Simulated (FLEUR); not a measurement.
## Fixed-spin-moment curve of MnRh with FLEUR

Aim: the energy of MnRh as a function of its total spin moment.

Program: FLEUR MaX-R8.1. Level of theory: PBE; all-electron FLAPW, Dirac cores, scalar-relativistic bands. Results are calculated unless marked as measured.

## Step 1: The starting structure

It takes space group Pm-3m (No. 221, cubic). The conventional cell has a = 3.044 Å, b = 3.044 Å, c = 3.044 Å, α = 90.00°, β = 90.00°, γ = 90.00°. Nearest to Mn lie 8 Rh at 2.64 Å. Nearest to Rh lie 8 Mn at 2.64 Å. Farther neighbours are not listed.

Structure file:

```cif
data_structure
_symmetry_space_group_name_H-M 'P 1'
_symmetry_Int_Tables_number 1
_cell_length_a 3.0440
_cell_length_b 3.0440
_cell_length_c 3.0440
_cell_angle_alpha 90.000
_cell_angle_beta 90.000
_cell_angle_gamma 90.000
_cell_volume 28.21
loop_
_atom_site_label
_atom_site_type_symbol
_atom_site_fract_x
_atom_site_fract_y
_atom_site_fract_z
_atom_site_occupancy
Mn1 Mn 0.00000 0.00000 0.00000 1
Rh2 Rh 0.50000 0.50000 0.50000 1
```

## Step 2: The free run

The free run tells which range of moments is worth scanning.

inpgen writes inp.xml from crystal.txt; cutoffs, mixing, functional, smearing and local orbitals are then set in the file. The k list default-1 (kpts.xml, not shown) is a Γ-centred 12×12×12 mesh; where the ranks do not divide the number of points, some are split in two of half the weight.

File inp.xml:

```
<?xml version="1.0" encoding="UTF-8" standalone="no"?>
<fleurInput fleurInputVersion="0.39">
   <comment>
      MnRh
   </comment>
   <calculationSetup>
      <cutoffs Kmax="3.6" Gmax="10.8" GmaxXC="10.8" numbands="0"/>
      <scfLoop itmax="120" minDistance="0.00002" maxIterBroyd="15" imix="Anderson" alpha="0.05" precondParam="0.0" spinf="2.0" sdNocoIR="T"/>
      <coreElectrons ctail="T" frcor="F" kcrel="0" coretail_lmax="0"/>
      <xcFunctional name="pbe" relativisticCorrections="F"/>
      <magnetism jspins="2"/>
      <soc l_soc="F" theta="0.0" phi="0.0" spav="F"/>
      <expertModes spex="0" secvar="F"/>
      <geometryOptimization l_f="F" forcealpha="1.0" forcemix="BFGS" epsdisp="0.00001" epsforce="0.00001"/>
      <ldaU l_linMix="F" mixParam="0.05" spinf="1.0"/>
   </calculationSetup>
   <cell>
      <bzIntegration valenceElectrons="30.0" mode="hist" fermiSmearingEnergy="0.00183747">
         <kPointListSelection listName="default-1"/>
         <xi:include xmlns:xi="http://www.w3.org/2001/XInclude" href="kpts.xml"> </xi:include>
      </bzIntegration>
      <xi:include xmlns:xi="http://www.w3.org/2001/XInclude" href="sym.xml"> </xi:include>
      <bulkLattice scale="1.0">
         <bravaisMatrix>
            <row-1>    5.7523263232824000     0.0000000000000000     0.0000000000000000</row-1>
            <row-2>    0.0000000000000000     5.7523263232824000     0.0000000000000000</row-2>
            <row-3>    0.0000000000000000     0.0000000000000000     5.7523263232824000</row-3>
         </bravaisMatrix>
      </bulkLattice>
   </cell>
   <atomSpecies>
      <species name="Manganese 3.500" element="Mn" atomicNumber="25">
         <mtSphere radius="2.43" gridPoints="803" logIncrement="0.015"/>
         <atomicCutoffs lmax="10" lnonsphr="8"/>
         <electronConfig flipSpins="F">
            <coreConfig>(1s1/2) (2s1/2) (2p1/2) (2p3/2)</coreConfig>
            <valenceConfig>(3s1/2) (3p1/2) (3p3/2) (4s1/2) (3d3/2) (3d5/2)</valenceConfig>
            <stateOccupation state="(3d3/2)" spinUp="1.25" spinDown="0.75"/>
            <stateOccupation state="(3d5/2)" spinUp="3.0" spinDown="0.0"/>
         </electronConfig>
         <energyParameters s="4" p="4" d="3" f="4"/>
         <lo type="SCLO" l="0" n="3" eDeriv="0"/>
         <lo type="SCLO" l="1" n="3" eDeriv="0"/>
      </species>
      <species name="Rhodium (Rh)" element="Rh" atomicNumber="45">
         <mtSphere radius="2.43" gridPoints="803" logIncrement="0.016"/>
         <atomicCutoffs lmax="10" lnonsphr="8"/>
         <electronConfig flipSpins="F">
            <coreConfig>(1s1/2) (2s1/2) (2p1/2) (2p3/2) (3s1/2) (3p1/2) (3p3/2) (4s1/2) (3d3/2) (3d5/2)</coreConfig>
            <valenceConfig>(4p1/2) (4p3/2) (5s1/2) (4d3/2) (4d5/2)</valenceConfig>
            <stateOccupation state="(5s1/2)" spinUp="0.500000" spinDown="0.500000"/>
            <stateOccupation state="(4d3/2)" spinUp="1.600000" spinDown="1.600000"/>
            <stateOccupation state="(4d5/2)" spinUp="2.400000" spinDown="2.400000"/>
         </electronConfig>
         <energyParameters s="5" p="5" d="4" f="4"/>
         <lo type="SCLO" l="1" n="4" eDeriv="0"/>
      </species>
   </atomSpecies>
   <atomGroups>
      <atomGroup species="Manganese 3.500">
         <relPos label="                   1">.0000000000 .0000000000 .0000000000</relPos>
         <force calculate="T" relaxXYZ="TTT"/>
      </atomGroup>
      <atomGroup species="Rhodium (Rh)">
         <relPos label="                   2">1.000/2.000 1.000/2.000 1.000/2.000</relPos>
         <force calculate="T" relaxXYZ="TTT"/>
      </atomGroup>
   </atomGroups>
   <output dos="F" band="F" slice="F">
      <bandDOS minEnergy="-.5*Htr" maxEnergy="0.5*Htr" sigma="0.015" storeEVData="T"/>
      <plotting iplot="0" polar="F">
         <plot TwoD="T" vec1="  1.0  0.0  0.0" vec2="  0.0  1.0  0.0" vec3="  0.0  0.0  1.0" zero="  0.0  0.0  0.0" file="plot"/>
      </plotting>
      <moessbauerParams electricFieldGradient="F" isomerShift="F" coreHyperfine="F" valenceHyperfine="F"/>
   </output>
</fleurInput>
```

File crystal.txt:

```
MnRh
&input film=F cartesian=F /
3.04400000000  0.00000000000  0.00000000000
0.00000000000  3.04400000000  0.00000000000
0.00000000000  0.00000000000  3.04400000000
1.8897261246
1.0 1.0 1.0

2
25 0.00000000000  0.00000000000  0.00000000000 : 3.500
45 0.50000000000  0.50000000000  0.50000000000

&kpt div1=12 div2=12 div3=12 gamma=T /
```

Run with:

```console
OMP_NUM_THREADS=1 inpgen -f crystal.txt > inpgen.log  # inp.xml is then edited as shown
OMP_NUM_THREADS=1 mpirun -n 4 fleur_MPI > fleur.log
```

The log of the run:

```text
Welcome to FLEUR        (www.flapw.de)
      MaX-Release 8.1          (www.max-centre.eu)

 ========== k-point set info ==========
 Selected k-point list: default-1
 k-point list type: mesh
 12 x 12 x 12
 Number of k points: 84

 ------------Calculation Setup---------------------------
 Number of MPI-tasks      :            4
 Number of PE/node        :            4
 Number of OMP-threads    :            1
 k-points in parallel     :            4
 pe's per k-point         :            1
 No of k-point loops      :           21
 Eigenvalue solver        :       lapack
 Number of basis functions:          172
 Approximate size of matrices (H+S) per k-point:         0.000 GB
 --------------------------------------------------------
 Iteration:     1   Distance:      26.44280939 me/bohr^3
 Iteration:     2   Distance:      14.60576145 me/bohr^3
 Iteration:     3   Distance:       9.18687613 me/bohr^3
 Iteration:     4   Distance:       8.21222562 me/bohr^3
 Iteration:     5   Distance:       7.61927877 me/bohr^3
 Iteration:     6   Distance:       2.68119538 me/bohr^3
 Iteration:     7   Distance:       1.30064523 me/bohr^3
 Iteration:     8   Distance:       0.81744916 me/bohr^3
 Iteration:     9   Distance:       0.41905971 me/bohr^3
 Iteration:    10   Distance:       0.33293908 me/bohr^3
 Iteration:    11   Distance:       0.11321430 me/bohr^3
 Iteration:    12   Distance:       0.11729635 me/bohr^3
 Iteration:    13   Distance:       0.03444041 me/bohr^3
 Iteration:    14   Distance:       0.02683291 me/bohr^3
 Iteration:    15   Distance:       0.00620681 me/bohr^3
 Iteration:    16   Distance:       0.00614913 me/bohr^3
 Iteration:    17   Distance:       0.00579712 me/bohr^3
 Iteration:    18   Distance:       0.00445359 me/bohr^3
 Iteration:    19   Distance:       0.00074797 me/bohr^3
 Iteration:    20   Distance:       0.00017455 me/bohr^3
 Iteration:    21   Distance:       0.00012750 me/bohr^3
 Iteration:    22   Distance:       0.00005703 me/bohr^3
 Iteration:    23   Distance:       0.00001540 me/bohr^3

 ********************************************************************
 Run finished successfully
 Stop message:
   all done
 ********************************************************************

--- out.xml (last complete iteration) ---
<iteration numberForCurrentRun="   23" overallNumber="   23">
         [... left out ...]
         <bandgap value="0.0078354309" units="eV"/>
         <sumValenceSingleParticleEnergies value="-16.7209142753" units="Htr"/>
         <FermiEnergy value="0.3778078080" units="Htr"/>
         <valenceDensity>
            <mtCharges spin="1">
               <mtCharge atomType="1" total="8.7254738" s="1.2164185" p="3.2004211" d="4.2799525" f="0.0215328"/>
               <mtCharge atomType="2" total="7.0824738" s="0.1666762" p="3.1283853" d="3.7638967" f="0.0182161"/>
            </mtCharges>
            <mtCharges spin="2">
               <mtCharge atomType="1" total="5.1846820" s="1.1915921" p="3.1922219" d="0.7757736" f="0.0192442"/>
               <mtCharge atomType="2" total="6.5490289" s="0.1833033" p="3.1420192" d="3.2137817" f="0.0080242"/>
            </mtCharges>
            <spinDependentCharge spin="1" total="17.0491334" interstitial="1.2411858" mtSpheres="15.8079476"/>
            <spinDependentCharge spin="2" total="12.9508666" interstitial="1.2171557" mtSpheres="11.7337110"/>
            <totalCharge value="30.0000000000"/>
         </valenceDensity>
         [... left out ...]
         <allElectronCharges>
            <spinDependentCharge spin="1" total="37.0491334" interstitial="1.2423292" mtSpheres="35.8068042"/>
            <spinDependentCharge spin="2" total="32.9508666" interstitial="1.2183219" mtSpheres="31.7325447"/>
            <totalCharge value="69.9999999829"/>
         </allElectronCharges>
         <magneticMomentsInMTSpheres units="muBohr">
            <globalMagMoment atomType="1" vec="0.00000   0.00000   3.54079"/>
            <localMagMoment atomType="1" vec="0.00000   0.00000   3.54079"/>
            <globalMagMoment atomType="2" vec="0.00000   0.00000   0.53347"/>
            <localMagMoment atomType="2" vec="0.00000   0.00000   0.53347"/>
         </magneticMomentsInMTSpheres>
         <moessbauerParams unitsHFF="kG" unitsIS="e/bohr^3" unitsEFG="Htr/bohr^2">
         </moessbauerParams>
         <totalEnergy value="    -5943.9366852729" units="Htr">
            <sumOfEigenvalues value="    -3525.4125877954">
               <coreElectrons value="-3508.6916735201"/>
               <valenceElectrons value="-16.7209142753"/>
            </sumOfEigenvalues>
            <densityCoulombPotentialIntegral value="-9437.8286165057"/>
            <densityEffectivePotentialIntegral value="-9686.9997769238"/>
            <chargeDenXCDenIntegral value="-191.3237363130"/>
            <FockExchangeEnergyValence value="0.0000000000"/>
            <FockExchangeEnergyCore value="0.0000000000"/>
            <atomTypeDependentContributions atomType="1">
               <electronNucleiInteractionDifferentMTs value="1381.2008310670"/>
               <MadelungTerm value="-10.1859140471"/>
            </atomTypeDependentContributions>
            <atomTypeDependentContributions atomType="2">
               <electronNucleiInteractionDifferentMTs value="5783.0924795676"/>
               <MadelungTerm value="-20.8066051538"/>
            </atomTypeDependentContributions>
            <tkbTimesEntropy value="0.0004304653"/>
            <freeEnergy value="-5943.9371157382"/>
            <extrapolationTo0K value="-5943.9369005056"/>
         </totalEnergy>
         <densityConvergence units="me/bohr^3">
            <chargeDensity spin="1" distance="0.0000100279"/>
            <chargeDensity spin="2" distance="0.0000070468"/>
            <overallChargeDensity distance="0.0000079608"/>
            <spinDensity distance="0.0000153967"/>
         </densityConvergence>
      </iteration>
```

Elapsed: 19 s, on 4 MPI ranks of Intel Xeon Platinum 8488C (Sapphire Rapids), shared host; peak memory 0.26 GiB.

Numbers from this step:

- free energy: -161742.7687 eV
- program's band gap on this mesh (in a metal only a level spacing): 0.007835 eV
- magnetization: 4.098 μB
- final state: ferromagnetic
- largest moment: 3.541 μB

After 23 cycles the largest moment stands at 3.54 μB.

## Step 3: No spin polarisation

Edit inp.xml of step 2 so:

```diff
@@ -10,3 +10,3 @@
       <xcFunctional name="pbe" relativisticCorrections="F"/>
-      <magnetism jspins="2"/>
+      <magnetism jspins="1"/>
       <soc l_soc="F" theta="0.0" phi="0.0" spav="F"/>
@@ -31,3 +31,3 @@
    <atomSpecies>
-      <species name="Manganese 3.500" element="Mn" atomicNumber="25">
+      <species name="Manganese (Mn)" element="Mn" atomicNumber="25">
          <mtSphere radius="2.43" gridPoints="803" logIncrement="0.015"/>
@@ -37,4 +37,4 @@
             <valenceConfig>(3s1/2) (3p1/2) (3p3/2) (4s1/2) (3d3/2) (3d5/2)</valenceConfig>
-            <stateOccupation state="(3d3/2)" spinUp="1.25" spinDown="0.75"/>
-            <stateOccupation state="(3d5/2)" spinUp="3.0" spinDown="0.0"/>
+            <stateOccupation state="(3d3/2)" spinUp="1.000000" spinDown="1.000000"/>
+            <stateOccupation state="(3d5/2)" spinUp="1.500000" spinDown="1.500000"/>
          </electronConfig>
@@ -59,3 +59,3 @@
    <atomGroups>
-      <atomGroup species="Manganese 3.500">
+      <atomGroup species="Manganese (Mn)">
          <relPos label="                   1">.0000000000 .0000000000 .0000000000</relPos>
```

Edit crystal.txt of step 2 so:

```diff
@@ -9,3 +9,3 @@
 2
-25 0.00000000000  0.00000000000  0.00000000000 : 3.500
+25 0.00000000000  0.00000000000  0.00000000000
 45 0.50000000000  0.50000000000  0.50000000000
```

The log of the run:

```text
[banner, memory and clock lines left out]
Welcome to FLEUR        (www.flapw.de)
      MaX-Release 8.1          (www.max-centre.eu)

 ========== k-point set info ==========
 Selected k-point list: default-1
 k-point list type: mesh
 12 x 12 x 12
 Number of k points: 84

 [... set-up left out ...]
 Iteration:     1   Distance:      46.80758843 me/bohr^3
 Iteration:     2   Distance:      15.08830822 me/bohr^3
 Iteration:     3   Distance:      13.27746389 me/bohr^3
 Iteration:     4   Distance:       5.09918378 me/bohr^3
 Iteration:     5   Distance:       4.91601291 me/bohr^3
 Iteration:     6   Distance:       1.03895063 me/bohr^3
 Iteration:     7   Distance:       0.91578686 me/bohr^3
 Iteration:     8   Distance:       0.20278424 me/bohr^3
[... lines left out ...]
 Iteration:    13   Distance:       0.00357673 me/bohr^3
 Iteration:    14   Distance:       0.00012964 me/bohr^3
 Iteration:    15   Distance:       0.00017546 me/bohr^3
 Iteration:    16   Distance:       0.00002443 me/bohr^3
 Iteration:    17   Distance:       0.00002029 me/bohr^3
 Iteration:    18   Distance:       0.00000779 me/bohr^3

 ********************************************************************
 Run finished successfully
 Stop message:
   all done
 ********************************************************************

--- out.xml (last complete iteration) ---
<iteration numberForCurrentRun="   18" overallNumber="   18">
         [... left out ...]
         <bandgap value="0.0000000000" units="eV"/>
         <sumValenceSingleParticleEnergies value="-16.8575846522" units="Htr"/>
         <FermiEnergy value="0.3751280225" units="Htr"/>
         [... left out ...]
         <totalEnergy value="    -5943.8883309283" units="Htr">
            <sumOfEigenvalues value="    -3526.2660647051">
               <coreElectrons value="-3509.4084800528"/>
               <valenceElectrons value="-16.8575846522"/>
            </sumOfEigenvalues>
         [... left out ...]
            <freeEnergy value="-5943.8903634323"/>
            <extrapolationTo0K value="-5943.8893471803"/>
         </totalEnergy>
         <densityConvergence units="me/bohr^3">
            <chargeDensity spin="1" distance="0.0000077911"/>
         </densityConvergence>
      </iteration>
```

Run time: 9.8 s. Hardware: 4 MPI ranks; peak memory 0.24 GiB; 38 s of CPU time.

Read from the output:

| Quantity | Value |
| --- | --- |
| free energy | -161741.4965 eV |
| program's band gap on this mesh (in a metal only a level spacing) | 0 eV |
| final state | non-magnetic (no spin polarisation) |

Its energy lies +1272.2 meV a cell from the free run's.

## Step 4: Moment fixed at 4.149 μB

Two Fermi energies hold the total moment; the run starts from the free run's density.

Edit inp.xml of step 3 so:

```diff
@@ -10,3 +10,3 @@
       <xcFunctional name="pbe" relativisticCorrections="F"/>
-      <magnetism jspins="1"/>
+      <magnetism jspins="2" fixed_moment="4.149"/>
       <soc l_soc="F" theta="0.0" phi="0.0" spav="F"/>
@@ -31,3 +31,3 @@
    <atomSpecies>
-      <species name="Manganese (Mn)" element="Mn" atomicNumber="25">
+      <species name="Manganese 3.500" element="Mn" atomicNumber="25">
          <mtSphere radius="2.43" gridPoints="803" logIncrement="0.015"/>
@@ -37,4 +37,4 @@
             <valenceConfig>(3s1/2) (3p1/2) (3p3/2) (4s1/2) (3d3/2) (3d5/2)</valenceConfig>
-            <stateOccupation state="(3d3/2)" spinUp="1.000000" spinDown="1.000000"/>
-            <stateOccupation state="(3d5/2)" spinUp="1.500000" spinDown="1.500000"/>
+            <stateOccupation state="(3d3/2)" spinUp="1.25" spinDown="0.75"/>
+            <stateOccupation state="(3d5/2)" spinUp="3.0" spinDown="0.0"/>
          </electronConfig>
@@ -59,3 +59,3 @@
    <atomGroups>
-      <atomGroup species="Manganese (Mn)">
+      <atomGroup species="Manganese 3.500">
          <relPos label="                   1">.0000000000 .0000000000 .0000000000</relPos>
```

Run with:

```console
OMP_NUM_THREADS=1 mpirun -n 4 fleur_MPI > fleur.log
```

The log of the run:

```text
[banner, memory and clock lines left out]
Welcome to FLEUR        (www.flapw.de)
      MaX-Release 8.1          (www.max-centre.eu)

 ========== k-point set info ==========
 Selected k-point list: default-1
 k-point list type: mesh
 12 x 12 x 12
 Number of k points: 84

 [... set-up left out ...]
 Iteration:     1   Distance:       0.48170473 me/bohr^3
 Iteration:     2   Distance:       0.45291847 me/bohr^3
 Iteration:     3   Distance:       0.18352333 me/bohr^3
 Iteration:     4   Distance:       0.10572614 me/bohr^3
 Iteration:     5   Distance:       0.01588574 me/bohr^3
 Iteration:     6   Distance:       0.01262218 me/bohr^3
 Iteration:     7   Distance:       0.00888937 me/bohr^3
 Iteration:     8   Distance:       0.00239596 me/bohr^3
 Iteration:     9   Distance:       0.00060941 me/bohr^3
 Iteration:    10   Distance:       0.00037051 me/bohr^3
 Iteration:    11   Distance:       0.00005825 me/bohr^3
 Iteration:    12   Distance:       0.00002476 me/bohr^3
 Iteration:    13   Distance:       0.00002078 me/bohr^3
 Iteration:    14   Distance:       0.00000315 me/bohr^3

 ********************************************************************
 Run finished successfully
 Stop message:
   all done
 ********************************************************************

--- out.xml (last complete iteration) ---
<iteration numberForCurrentRun="   14" overallNumber="   37">
         [... left out ...]
         <bandgap value="0.0000220180" units="eV"/>
         <sumValenceSingleParticleEnergies value="-8.0531125523" units="Htr"/>
         <bandgap value="0.0675819800" units="eV"/>
         <sumValenceSingleParticleEnergies value="-16.7072965679" units="Htr"/>
         <FermiEnergy value="0.3726135241" units="Htr"/>
         <FixedTotalMoment fermiEnergyUp="0.3787534017" fermiEnergyDown="0.3726135241" units="Htr"/>
         [... left out ...]
         <magneticMomentsInMTSpheres units="muBohr">
            <globalMagMoment atomType="1" vec="0.00000   0.00000   3.56150"/>
            <globalMagMoment atomType="2" vec="0.00000   0.00000   0.55280"/>
         </magneticMomentsInMTSpheres>
         [... left out ...]
         <totalEnergy value="    -5943.9365377741" units="Htr">
            <sumOfEigenvalues value="    -3525.3654138485">
               <coreElectrons value="-3508.6581172806"/>
               <valenceElectrons value="-16.7072965679"/>
            </sumOfEigenvalues>
         [... left out ...]
            <freeEnergy value="-5943.9370011634"/>
            <extrapolationTo0K value="-5943.9367694687"/>
         </totalEnergy>
         <densityConvergence units="me/bohr^3">
            <chargeDensity spin="1" distance="0.0000009094"/>
            <chargeDensity spin="2" distance="0.0000027599"/>
            <overallChargeDensity distance="0.0000031456"/>
            <spinDensity distance="0.0000026446"/>
         </densityConvergence>
      </iteration>
```

Run time: 12 s. Hardware: 4 MPI ranks; peak memory 0.26 GiB.

Numbers from this step:

| Quantity | Value |
| --- | --- |
| magnetization | 4.149 μB |

Its energy lies +3.1 meV a cell from the free run's.

[end of part 1 of 2]

[Logs and program files are shortened in this print: banners, set-up blocks, solver, clock and traceback lines can be left out without a mark of their own.]

[Logs are printed without paths, hosts, clocks, repeated set-up lines and the standing remarks that a program may print on its own settings, such as how far it seeks lower states.]

[Hosts, paths, dates, database ids (printed as entryN), source tags and the programs' standing remarks are cut or masked in the printed files.]

[Where a cell is said to come from a database of computed structures, the database is the Materials Project.]
